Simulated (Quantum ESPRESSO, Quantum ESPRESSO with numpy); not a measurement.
# Al2O3: band edges, effective masses and transport, part 6 of 6

Aim: where do the bands of Al2O3 have their extrema, how heavy are electrons and holes, and what Seebeck coefficient follows?

Quantum ESPRESSO 7.5; DFT PBEsol, scalar-relativistic, plane waves, GBRV ultrasoft pseudopotentials.

So far. Step 4 (Ground state): At this level the gap is 4.75 eV on the k-mesh of the self-consistent run, which can miss the band edges. Step 6 (Bands along a path): On this path the gap is indirect, 4.75 eV, with the valence top between K and Γ and the conduction bottom at Γ. The least direct gap is 4.95 eV. The relaxed cell has a = 2.865, c = 7.980 Å (conventional setting).

## 9. Effective masses

Central differences along 13 directions give the curvature at each extremum. Two step lengths are used, which the caption names.

File bands.in:

```
 &control
  verbosity = 'high'
    calculation='bands',
    prefix='x',
    outdir='./tmp',
    pseudo_dir='./pseudo',
 /
 &system
  nbnd = 23
    ibrav=0,
    nat=5,
    ntyp=2,
    ecutwfc=45.0,
    ecutrho=270.0,
    occupations='fixed',
 /
 &electrons
  diago_full_acc = .true.
  diago_thr_init = 1.0d-9
    conv_thr=1.0d-12,
    mixing_beta=0.7,
    electron_maxstep=100,
 /
ATOMIC_SPECIES
 Al     26.9815  Al.upf
 O      15.9990  O.upf
CELL_PARAMETERS angstrom
     2.865290099    0.000000000    0.000000000
    -1.432645050    2.481414015    0.000000000
     0.000000000    0.000000000    7.980454192
ATOMIC_POSITIONS crystal
 Al     0.000000000   0.000000000   0.173867226
 Al     0.000000000   0.000000000   0.826132774
 O      0.333333333   0.666666667   0.259101304
 O      0.666666667   0.333333333   0.000000000
 O      0.333333333   0.666666667   0.740898696
K_POINTS crystal
 159
   0.000000000  0.000000000  0.000000000 1
   0.003648201 -0.001824100  0.000000000 1
   0.000000000  0.003159434  0.000000000 1
   0.000000000  0.000000000  0.010161030 1
   0.002579667  0.000944224  0.000000000 1
   0.002579667 -0.003523891  0.000000000 1
   0.002579667 -0.001289834  0.007184933 1
   0.002579667 -0.001289834 -0.007184933 1
      [... 151 more points cut here ...]
```

Launch:

```
$ OMP_NUM_THREADS=1 mpirun -n 8 pw.x -nk 8 -in bands.in > bands.out
```

What it wrote:

```text
[banner, memory and clock lines left out]
Program PWSCF v.7.5

     Atomic positions and unit cell read from directory:
     ./tmp/x.save/

     Message from routine setup:
     using ibrav=0 with symmetry is DISCOURAGED, use correct ibrav instead

     G-vector sticks info

     bravais-lattice index     =            0
     lattice parameter (alat)  =       5.4146  a.u.
     unit-cell volume          =     382.9059 (a.u.)^3
     number of atoms/cell      =            5
     number of atomic types    =            2
     number of electrons       =        24.00
     number of Kohn-Sham states=           23
     kinetic-energy cutoff     =      45.0000  Ry
     charge density cutoff     =     270.0000  Ry
     Exchange-correlation= SLA  PW   PSX  PSC
                           (   1   4  10   8   0   0   0)

     celldm(1)=   5.414614  celldm(2)=   0.000000  celldm(3)=   0.000000
     celldm(4)=   0.000000  celldm(5)=   0.000000  celldm(6)=   0.000000

     crystal axes: (cart. coord. in units of alat)
               a(1) = (   1.000000   0.000000   0.000000 )
               a(2) = (  -0.500000   0.866025   0.000000 )
               a(3) = (   0.000000   0.000000   2.785217 )

     reciprocal axes: (cart. coord. in units 2 pi/alat)
               b(1) = (  1.000000  0.577350 -0.000000 )
               b(2) = (  0.000000  1.154701  0.000000 )
               b(3) = (  0.000000 -0.000000  0.359038 )

     PseudoPot. # 1 for Al read from file:
     ./pseudo/Al.upf
     Pseudo is Ultrasoft + core correction, Zval =  3.0
     Using radial grid of  893 points,  3 beta functions with:
                l(1) =   0
                l(2) =   1
                l(3) =   2
     Q(r) pseudized with  8 coefficients,  rinner =    0.900   0.900   0.900
                                                       0.900   0.900

     PseudoPot. # 2 for O  read from file:
     ./pseudo/O.upf
     Pseudo is Ultrasoft + core correction, Zval =  6.0
     Using radial grid of  737 points,  5 beta functions with:
                l(1) =   0
                l(2) =   0
                l(3) =   1
                l(4) =   1
                l(5) =   2
     Q(r) pseudized with  8 coefficients,  rinner =    0.900   0.900   0.900
                                                       0.900   0.900

     atomic species   valence    mass     pseudopotential
     Al                3.00    26.98150     Al( 1.00)
     O                 6.00    15.99900     O ( 1.00)

     12 Sym. Ops. (no inversion) found

   Cartesian axes

     site n.     atom                  positions (alat units)
         1        Al     tau(   1) = (   0.0000000   0.0000000   0.4842579  )
         2        Al     tau(   2) = (   0.0000000   0.0000000   2.3009589  )
         3        O      tau(   3) = (  -0.0000000   0.5773503   0.7216533  )
         4        O      tau(   4) = (   0.5000000   0.2886751   0.0000000  )
         5        O      tau(   5) = (  -0.0000000   0.5773503   2.0635635  )

   Crystallographic axes

     site n.     atom                  positions (cryst. coord.)
         1        Al     tau(   1) = (  0.0000000  0.0000000  0.1738672  )
         2        Al     tau(   2) = (  0.0000000  0.0000000  0.8261328  )
         3        O      tau(   3) = (  0.3333333  0.6666667  0.2591013  )
         4        O      tau(   4) = (  0.6666667  0.3333333  0.0000000  )
         5        O      tau(   5) = (  0.3333333  0.6666667  0.7408987  )

     number of k points=   159
                       cart. coord. in units 2pi/alat
        k(    1) = (   0.0000000   0.0000000   0.0000000), wk =   0.0125786
        k(    2) = (   0.0036482   0.0000000   0.0000000), wk =   0.0125786
        k(    3) = (   0.0000000   0.0036482   0.0000000), wk =   0.0125786
        k(    4) = (   0.0000000   0.0000000   0.0036482), wk =   0.0125786
        k(    5) = (   0.0025797   0.0025797   0.0000000), wk =   0.0125786
        k(    6) = (   0.0025797  -0.0025797   0.0000000), wk =   0.0125786
        [...]

                       cryst. coord.
        k(    1) = (   0.0000000   0.0000000   0.0000000), wk =   0.0125786
        k(    2) = (   0.0036482  -0.0018241   0.0000000), wk =   0.0125786
        k(    3) = (   0.0000000   0.0031594   0.0000000), wk =   0.0125786
        k(    4) = (   0.0000000   0.0000000   0.0101610), wk =   0.0125786
        k(    5) = (   0.0025797   0.0009442   0.0000000), wk =   0.0125786
        k(    6) = (   0.0025797  -0.0035239   0.0000000), wk =   0.0125786
        [...]

     Dense  grid:    28645 G-vectors     FFT dimensions: (  30,  30,  80)

     Smooth grid:    15647 G-vectors     FFT dimensions: (  24,  24,  72)

     Dynamical RAM for                 wfc:       0.69 MB

     Dynamical RAM for     wfc (w. buffer):       0.69 MB

     Dynamical RAM for           str. fact:       0.87 MB

     Dynamical RAM for           local pot:       0.00 MB

     Dynamical RAM for          nlocal pot:       1.70 MB

     Dynamical RAM for                qrad:       1.88 MB

     Dynamical RAM for          rho,v,vnew:       2.96 MB

     Dynamical RAM for           G-vectors:       1.76 MB

     Dynamical RAM for          h,s,v(r/c):       0.10 MB

     Dynamical RAM for          <psi|beta>:       0.02 MB

     Dynamical RAM for                 psi:       1.37 MB

     Dynamical RAM for                hpsi:       1.37 MB

     Dynamical RAM for                spsi:       1.37 MB

     Dynamical RAM for      wfcinit/wfcrot:       1.38 MB

     Dynamical RAM for           addusdens:       6.34 MB

     Check: negative core charge=   -0.000001

     The potential is recalculated from file :
     ./tmp/x.save/charge-density

     Starting wfcs are   20 randomized atomic wfcs +    3 random wfcs

     Band Structure Calculation
     Davidson diagonalization with overlap

     Computing kpt #:     1  of    20 on this pool

     Computing kpt #:     2  of    20 on this pool

     Computing kpt #:     3  of    20 on this pool

     Computing kpt #:     4  of    20 on this pool

     Computing kpt #:     5  of    20 on this pool

     Computing kpt #:     6  of    20 on this pool

     Computing kpt #:     7  of    20 on this pool

     Computing kpt #:     8  of    20 on this pool

     Computing kpt #:     9  of    20 on this pool

     Computing kpt #:    10  of    20 on this pool

     Computing kpt #:    11  of    20 on this pool

     Computing kpt #:    12  of    20 on this pool

     Computing kpt #:    13  of    20 on this pool

     Computing kpt #:    14  of    20 on this pool

     Computing kpt #:    15  of    20 on this pool

     Computing kpt #:    16  of    20 on this pool

     Computing kpt #:    17  of    20 on this pool

     Computing kpt #:    18  of    20 on this pool

     Computing kpt #:    19  of    20 on this pool

     Computing kpt #:    20  of    20 on this pool

     ethr =  1.00E-09,  avg # of iterations = 33.2

     End of band structure calculation

          k = 0.0000 0.0000 0.0000 (  1923 PWs)   bands (ev):

   -15.1740 -14.0299 -12.8437  -1.4777   1.3756   2.1670   2.1670   2.4405
     2.4405   3.0482   3.0482   3.4938   8.4414  11.2496  11.8704  14.1645
    17.3074  18.4394  18.4394  18.6359  18.6359  19.8272  20.5086

          k = 0.0036 0.0000 0.0000 (  1923 PWs)   bands (ev):

   -15.1738 -14.0298 -12.8437  -1.4776   1.3754   2.1667   2.1669   2.4398
     2.4404   3.0477   3.0482   3.4941   8.4421  11.2500  11.8708  14.1647
    17.3070  18.4379  18.4397  18.6350  18.6361  19.8272  20.5085

          k = 0.0000 0.0036 0.0000 (  1923 PWs)   bands (ev):

   -15.1738 -14.0298 -12.8437  -1.4776   1.3754   2.1667   2.1669   2.4398
     2.4404   3.0477   3.0482   3.4941   8.4421  11.2500  11.8708  14.1647
    17.3070  18.4379  18.4397  18.6350  18.6361  19.8272  20.5085

          k = 0.0000 0.0000 0.0036 (  1923 PWs)   bands (ev):

   -15.1740 -14.0299 -12.8437  -1.4778   1.3758   2.1670   2.1670   2.4405
     2.4405   3.0482   3.0482   3.4936   8.4417  11.2493  11.8702  14.1650
    17.3075  18.4394  18.4394  18.6359  18.6359  19.8253  20.5087

     [... levels at further points cut ...]
          k = 0.0211 0.1688-0.0211 (  1943 PWs)   bands (ev):

   -14.9022 -13.8255 -12.7392  -1.3445   0.6884   1.5205   1.5437   1.8991
     2.2720   2.5343   2.9746   3.6806   9.5799  11.9062  12.6133  14.4647
    16.3821  16.8783  17.7453  18.5769  18.9666  19.0310  21.0491

     XML data file, pseudopotentials, collected wavefunctions
```

Run time: 10 s. Hardware: 8 MPI ranks of Arm Neoverse V1, shared host; peak memory 0.09 GiB; 81 s of CPU time.

Numbers from this step:

| Quantity | Value |
| --- | --- |
| gap | 4.745 eV |
| least direct gap at the extrema | 4.948 eV |

Principal masses from central differences at 0.008 and 0.03 1/Å; none where several bands meet, where no mass tensor could be fitted or where the gap at the point is too small for a parabola; 0.04 and 0.08 1/Å away from Γ, extrapolated to zero step, since the plane-wave count jumps with k; further search points (duplicates, points on the flank of a listed extremum, points without a mass tensor) are left out. Band extrema:

| band | point | k1 | k2 | k3 | valleys in the zone | degeneracy | E - E_VBM (eV) | direct gap there (eV) | m1 (m_e) | m2 (m_e) | m3 (m_e) | DOS mass of one valley (m_e) | conductivity mass (m_e) | non-parabolicity (1/eV) |
| --- | --- | --- | --- | --- | --- | --- | --- | --- | --- | --- | --- | --- | --- | --- |
| conduction | Γ | 0 | 0 | 0 | 1 | 1 | 4.745 | 4.948 | 0.361 | 0.361 | 0.833 | 0.477 | 0.445 | - |
| valence | (0.1,0.1,0) | 0.099 | 0.0996 | 0 | 6 | 1 | 0 | 6.196 | 1.69 | 2.13 | 9.53 | 3.25 | 2.57 | - |

Cartesian directions of the cell. Directional masses, by row:

```
      band        point  branch from the edge  offset from the edge (eV)  m along 100 (m_e)  m along 010 (m_e)  m along 001 (m_e)  m along 110 (m_e)  m along 101 (m_e)  m along 011 (m_e)  m along 111 (m_e)
conduction            Γ                     1                          0              0.361              0.361              0.834              0.361              0.504              0.504              0.445
   valence  (0.1,0.1,0)                     1                          0                5.1               2.64               1.69               2.24               2.54               2.06               2.03
```

The refined gap is 4.745 eV, 5 meV under the value on the ground-state mesh, which misses an extremum.

## 10. Boltzmann transport at constant relaxation time

Boltzmann transport with one relaxation time: doping only moves the chemical potential, and τ drops out of the Seebeck and Hall coefficients.

This step: DFT PBEsol, scalar-relativistic, plane waves, GBRV ultrasoft pseudopotentials (Quantum ESPRESSO with numpy post-processing).

This step gave:

- hole density-of-states mass at 300 K: 10.2 m_e, all valleys
- electron density-of-states mass at 300 K: 0.487 m_e, all valleys; rough where light
- gap used: 4.745 eV

Rigid bands, constant relaxation time; rows that the mesh does not resolve are left out; y agrees with x. Transport, by row, the first 40 of 48 rows:

```csv
T (K),"doping (cm^-3, + holes)",mu - E_VBM (eV),S x (uV/K),S z (uV/K),sigma/tau x (1/(Ω m s)),sigma/tau z (1/(Ω m s)),kappa_e/tau x (W/(m K s)),kappa_e/tau z (W/(m K s)),S² sigma/tau x (W/(m K² s)),S² sigma/tau z (W/(m K² s)),"R_H, B along z (cm³/C)",Lorenz number (1e-8 V²/K²),conductivity mass (m_e),minority/majority carriers,mean S with tau ~ 1/DOS (uV/K)
300,-1.00e21,5.358,-14.6,0.1,6.08e19,5.81e18,4.41e14,4.25e13,1.30e10,91500,-0.00625,2.42,0.664,8.00e-91,-11.3
300,-3.00e20,5.041,-40.9,-14.6,2.07e19,5.38e18,1.49e14,3.55e13,3.47e10,1.14e9,-0.0208,2.37,0.542,5.60e-85,-14.4
300,-1.00e20,4.895,-70.9,-59.9,7.28e18,2.63e18,5.00e13,1.69e13,3.65e10,9.43e9,-0.0624,2.27,0.492,4.70e-82,-39.8
300,-3.00e19,4.807,-133.7,-126.2,2.24e18,8.88e17,1.41e13,5.22e12,4.01e10,1.41e10,-0.208,2.07,0.472,4.80e-80,-95.3
300,-1.00e19,4.759,-212.5,-205.7,7.54e17,3.07e17,4.44e12,1.70e12,3.40e10,1.30e10,-0.624,1.94,0.466,9.10e-79,-167.8
300,-3.00e18,4.721,-309.8,-303.4,2.27e17,9.32e16,1.30e12,5.00e11,2.18e10,8.58e9,-2.08,1.89,0.463,1.30e-77,-262
300,-1.00e18,4.69,-402.5,-396.2,7.58e16,3.12e16,4.30e11,1.65e11,1.23e10,4.90e9,-6.25,1.87,0.463,1.30e-76,-353.8
300,-1.00e17,4.63,-600.1,-593.8,7.58e15,3.13e15,4.28e10,1.65e10,2.73e9,1.10e9,-62.5,1.86,0.462,1.40e-74,-550.8
300,1.00e17,0.2328,974.8,949.3,7.08e14,1.38e15,3.90e9,5.07e9,6.73e8,1.24e9,8.93,1.54,3.03,1.40e-74,933.3
300,1.00e18,0.1732,776.4,750.9,7.08e15,1.38e16,3.90e10,5.07e10,4.27e9,7.75e9,0.893,1.54,3.03,1.40e-76,734.9
300,3.00e18,0.1448,681.7,656.2,2.12e16,4.12e16,1.17e11,1.52e11,9.87e9,1.78e10,0.298,1.54,3.03,1.50e-77,640.2
300,1.00e19,0.1136,578,552.5,7.08e16,1.38e17,3.90e11,5.07e11,2.37e10,4.20e10,0.0893,1.54,3.03,1.30e-78,536.5
300,3.00e19,0.0849,483.5,457.8,2.12e17,4.12e17,1.17e12,1.52e12,4.96e10,8.63e10,0.0298,1.54,3.03,1.50e-79,441.9
300,1.00e20,0.0529,380.3,354.2,7.08e17,1.37e18,3.94e12,5.09e12,1.02e11,1.71e11,0.009,1.56,3.04,1.30e-80,338.4
300,3.00e20,0.0218,287.4,259.8,2.12e18,4.04e18,1.21e13,1.54e13,1.75e11,2.73e11,0.00307,1.59,3.06,1.30e-81,244.3
300,1.00e21,-0.0187,190.5,158,7.06e18,1.28e19,4.26e13,5.19e13,2.56e11,3.19e11,0.00106,1.7,3.14,8.10e-83,143.5
600,-1.00e21,5.356,-29.2,-0.2,6.05e19,5.80e18,8.47e14,8.41e13,5.17e10,153000,-0.00625,2.34,0.667,2.10e-45,-21.8
600,-3.00e20,5.032,-76.5,-33.7,2.05e19,4.91e18,2.74e14,5.49e13,1.20e11,5.59e9,-0.0208,2.19,0.553,3.80e-42,-40.1
600,-1.00e20,4.879,-131.1,-104,7.16e18,2.37e18,9.20e13,2.37e13,1.23e11,2.56e10,-0.0625,2.07,0.507,2.20e-40,-82.1
600,-3.00e19,4.774,-214.2,-193.6,2.19e18,7.98e17,2.65e13,7.54e12,1.01e11,2.99e10,-0.208,1.94,0.489,5.50e-39,-161.4
600,-1.00e19,4.704,-302.1,-283.2,7.36e17,2.75e17,8.64e12,2.53e12,6.72e10,2.20e10,-0.625,1.89,0.484,6.40e-38,-247.4
600,-3.00e18,4.637,-403.3,-385.1,2.21e17,8.34e16,2.57e12,7.60e11,3.60e10,1.24e10,-2.08,1.87,0.482,7.80e-37,-347.8
600,-1.00e18,4.579,-497.3,-479.2,7.38e16,2.79e16,8.55e11,2.53e11,1.83e10,6.40e9,-6.25,1.86,0.482,7.20e-36,-441.5
600,-1.00e17,4.459,-695.4,-677.4,7.39e15,2.79e15,8.54e10,2.53e10,3.57e9,1.28e9,-62.5,1.86,0.481,7.30e-34,-639.5
600,1.00e17,0.5139,1061,999.9,7.11e14,9.76e14,7.21e9,4.58e9,8.00e8,9.76e8,19.7,1.32,3.53,7.30e-34,1006
600,1.00e18,0.3948,862.4,801.5,7.11e15,9.76e15,7.21e10,4.58e10,5.29e9,6.27e9,1.97,1.32,3.53,7.30e-36,807.3
600,3.00e18,0.338,767.7,706.8,2.13e16,2.93e16,2.16e11,1.37e11,1.26e10,1.46e10,0.657,1.32,3.53,8.10e-37,712.6
600,1.00e19,0.2757,664,603.1,7.11e16,9.75e16,7.21e11,4.58e11,3.13e10,3.55e10,0.197,1.32,3.53,7.30e-38,608.9
600,3.00e19,0.2187,569.4,508.4,2.13e17,2.92e17,2.16e12,1.37e12,6.92e10,7.55e10,0.0659,1.32,3.53,8.10e-39,514.3
600,1.00e20,0.1557,465.9,404.5,7.11e17,9.68e17,7.22e12,4.57e12,1.54e11,1.58e11,0.0199,1.32,3.54,7.20e-40,410.8
600,3.00e20,0.097,371.9,309.6,2.13e18,2.86e18,2.17e13,1.36e13,2.95e11,2.74e11,0.00677,1.33,3.56,7.70e-41,316.9
600,1.00e21,0.0279,270.5,205.1,7.12e18,9.00e18,7.29e13,4.45e13,5.21e11,3.79e11,0.00218,1.37,3.64,6.00e-42,216.2
900,-1.00e21,5.353,-43.7,-2.2,5.99e19,5.77e18,1.20e15,1.20e14,1.15e11,29000000,-0.00627,2.23,0.673,3.80e-30,-32.1
900,-3.00e20,5.017,-106.2,-53.6,2.02e19,4.42e18,3.73e14,6.34e13,2.28e11,1.27e10,-0.0209,2.01,0.566,9.60e-28,-65.9
900,-1.00e20,4.85,-175.9,-134.5,7.01e18,2.06e18,1.26e14,2.52e13,2.17e11,3.72e10,-0.0626,1.92,0.526,2.50e-26,-120.8
900,-3.00e19,4.723,-267.6,-231.8,2.14e18,6.91e17,3.74e13,8.02e12,1.53e11,3.72e10,-0.209,1.85,0.51,4.30e-25,-208.5
900,-1.00e19,4.628,-358.4,-324.4,7.17e17,2.38e17,1.24e13,2.71e12,9.21e10,2.50e10,-0.626,1.83,0.505,4.40e-24,-298.1
900,-3.00e18,4.53,-460.7,-427.3,2.16e17,7.21e16,3.70e12,8.17e11,4.58e10,1.32e10,-2.09,1.82,0.504,5.10e-23,-400
900,-1.00e18,4.444,-555,-521.8,7.19e16,2.41e16,1.23e12,2.73e11,2.22e10,6.57e9,-6.26,1.81,0.503,4.70e-22,-494.1
900,-1.00e17,4.265,-753.3,-720.1,7.19e15,2.42e15,1.23e11,2.73e10,4.08e9,1.25e9,-62.6,1.81,0.503,4.70e-20,-692.3
```

Mean of the diagonal. Table of Seebeck coefficient by p-type doping:

```csv
p-type doping (cm^-3),300 K (μV/K),600 K (μV/K),900 K (μV/K)
1.0e17,966,1040,1075
1.0e18,768,842,876
3.0e18,673,747,782
1.0e19,570,644,678
3.0e19,475,549,583
1.0e20,372,445,479
3.0e20,278,351,385
1.0e21,180,249,281
```

The density of states has structure finer than the step of the table below, so its rows give means over 0.25 eV, whole bins alone (the curve runs from -1.5 to 6.22 eV). Peaks (eV: height): -1.100: 4.80, -0.860: 6.57, -0.180: 4.90.

The density of states by energy, zero at the valence-band maximum; means over each step:

```
energy (eV)  density of states (states/eV/cell)
      -1.25                                2.28
      -1.00                                4.27
      -0.75                                5.55
      -0.50                                3.50
      -0.25                                3.97
       0.00                                1.30
       0.25                                   0
       0.50                                   0
       0.75                                   0
       1.00                                   0
       1.25                                   0
       1.50                                   0
       1.75                                   0
       2.00                                   0
       2.25                                   0
       2.50                                   0
       2.75                                   0
       3.00                                   0
       3.25                                   0
       3.50                                   0
       3.75                                   0
       4.00                                   0
       4.25                                   0
       4.50                                   0
       4.75                              0.0172
       5.00                              0.0884
       5.25                               0.131
       5.50                               0.145
       5.75                               0.162
       6.00                               0.183
```

Settings: bands on 24×24×6 points, 1573 star functions (5 a point), sums on 135×135×42; no shift of the gap.

The thermal density-of-states mass of electrons, 0.49 mₑ, agrees with 0.48 mₑ from the curvature and the valley count.

## 11. Results

```
gap                                                      : 4.745 eV, indirect
valence-band maximum                                     : k = (0.1, 0.1, 0)
conduction-band minimum                                  : Γ
electron masses (mₑ)                                     : 0.361, 0.361, 0.833
hole masses (mₑ)                                         : 1.69, 2.13, 9.53
hole valleys                                             : 6
Seebeck coefficient at 300 K, n-type 1e19 cm⁻³ (x, y, z) : -212, -212, -206 µV/K
Seebeck coefficient at 300 K, p-type 1e19 cm⁻³ (x, y, z) : 578, 578, 552 µV/K
```

**Reading.** Al2O3 has an indirect gap of 4.74 eV at this level, from k = (0.1, 0.1, 0) to Γ, with conductivity masses of 0.45 mₑ (from the curvature) for electrons and 2.6 mₑ for holes. The conduction valley is anisotropic: its heaviest mass is 2.3 times its lightest. At 1e20 cm⁻³ and 300 K the power factor over τ is larger for holes, by a factor of 4.5; equal relaxation times are assumed, which favours heavy bands. Between 1e17 and 1e18 cm⁻³ the Seebeck coefficient of holes falls by 198 µV/K, the (k/e) ln 10 = 198 µV/K a decade of a non-degenerate gas. At 300 K and 1e18 cm⁻³ the holes give a Lorenz number of 1.54e-8 V²/K², against 1.86e-8 for one parabolic band: bands that are flat along one direction or narrow against kT pull it down (1.49e-8 in two dimensions). Semilocal functionals usually give gaps that are too small, and light masses that are too light along with them.

[Launcher and loader lines and one remark on files are left out of these logs.]

[Logs are printed without paths, hosts, clocks, repeated set-up lines and the standing remarks that a program may print on its own settings, such as how far it seeks lower states.]

[Hosts, paths, dates, database ids (printed as entryN), source tags and the programs' standing remarks are cut or masked in the printed files.]
